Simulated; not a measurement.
## AlN (F-43m): ε∞ across the axis, mean against strain, fitted and tested on a withheld row

System: AlN (F-43m), 1 N and 1 Al in the cell. From the study “AlN (F-43m): modes against biaxial strain in the (001) plane”.

Method: DFT PBE, scalar-relativistic, plane waves, PAW; PAW set soft_1. Settings shared by all rows: cutoff 420 eV. Only the zone centre was solved, so an instability at another wavevector cannot show here.

Stress is positive in compression; energies are extrapolated to zero smearing, and E0 is that at rest; the axis is the normal of the plane; the edges not held and the atoms are relaxed in each cell.

Results; the value marked ? is withheld:

```
strain (%)  ε∞ across the axis, mean
        -4                    4.5817
        -3                    4.5894
        -2                    4.5988
        -1                    4.6101
         0                    4.6234
         1                    4.6389
         2                    4.6567
         3                         ?
         4                    4.7019
```

Fit the rows given and predict the ε∞ across the axis, mean at strain = 3 %.

**Law.** No simple law fixes how ε∞ follows the strain; it is smooth while the state stays the same, so a cubic is fitted. In symbols, ε∞ = c0 + c1 x + c2 x² + c3 x³, x in %.

**Fit.** Least squares on 8 rows gives c0 = 4.62328, c1 = 0.01433, c2 = 0.0011541 and c3 = 4.3674e-5.

```
strain (%)  computed      fit  computed − fit
        -4    4.5817  4.58163         0.00007
        -3    4.5894  4.58950        -0.00010
        -2    4.5988  4.59889        -0.00009
        -1    4.6101  4.61006         0.00004
         0    4.6234  4.62328         0.00012
         1    4.6389  4.63881         0.00009
         2    4.6567  4.65691        -0.00021
         4    4.7019  4.70186         0.00004
```

At zero strain ε∞ changes by 0.31 % for each percent of strain.

**Prediction.** At strain = 3 % the law predicts 4.67784. The computed value is 4.6780, 0.00016 above the prediction (under 0.1 % of it). The row lies between fitted rows, so this is an interpolation. The miss is 1.5 times the rms residual of the fit, 0.00011.

Wall times in the study that this comes from, which may hold more runs than are used here (PBE, AlN, 2 atoms, cutoff 420 eV), all on 4 threads of Arm Neoverse V2, shared host:

| run | k-mesh | runs | wall time |
| --- | --- | --- | --- |
| cell relaxation | 10×10×10 | 1 | 2.1 s |
| cell relaxation | 12×12×12 | 9 | 0.93 to 4.5 s each |
| DFPT phonons | 12×12×12 | 9 | 4.6 to 27 s each |

[Logs are printed without paths, hosts, clocks, repeated set-up lines and the standing remarks that a program may print on its own settings, such as how far it seeks lower states.]

[Hosts, paths, dates, database ids (printed as entryN), source tags and the programs' standing remarks are cut or masked in the printed files.]
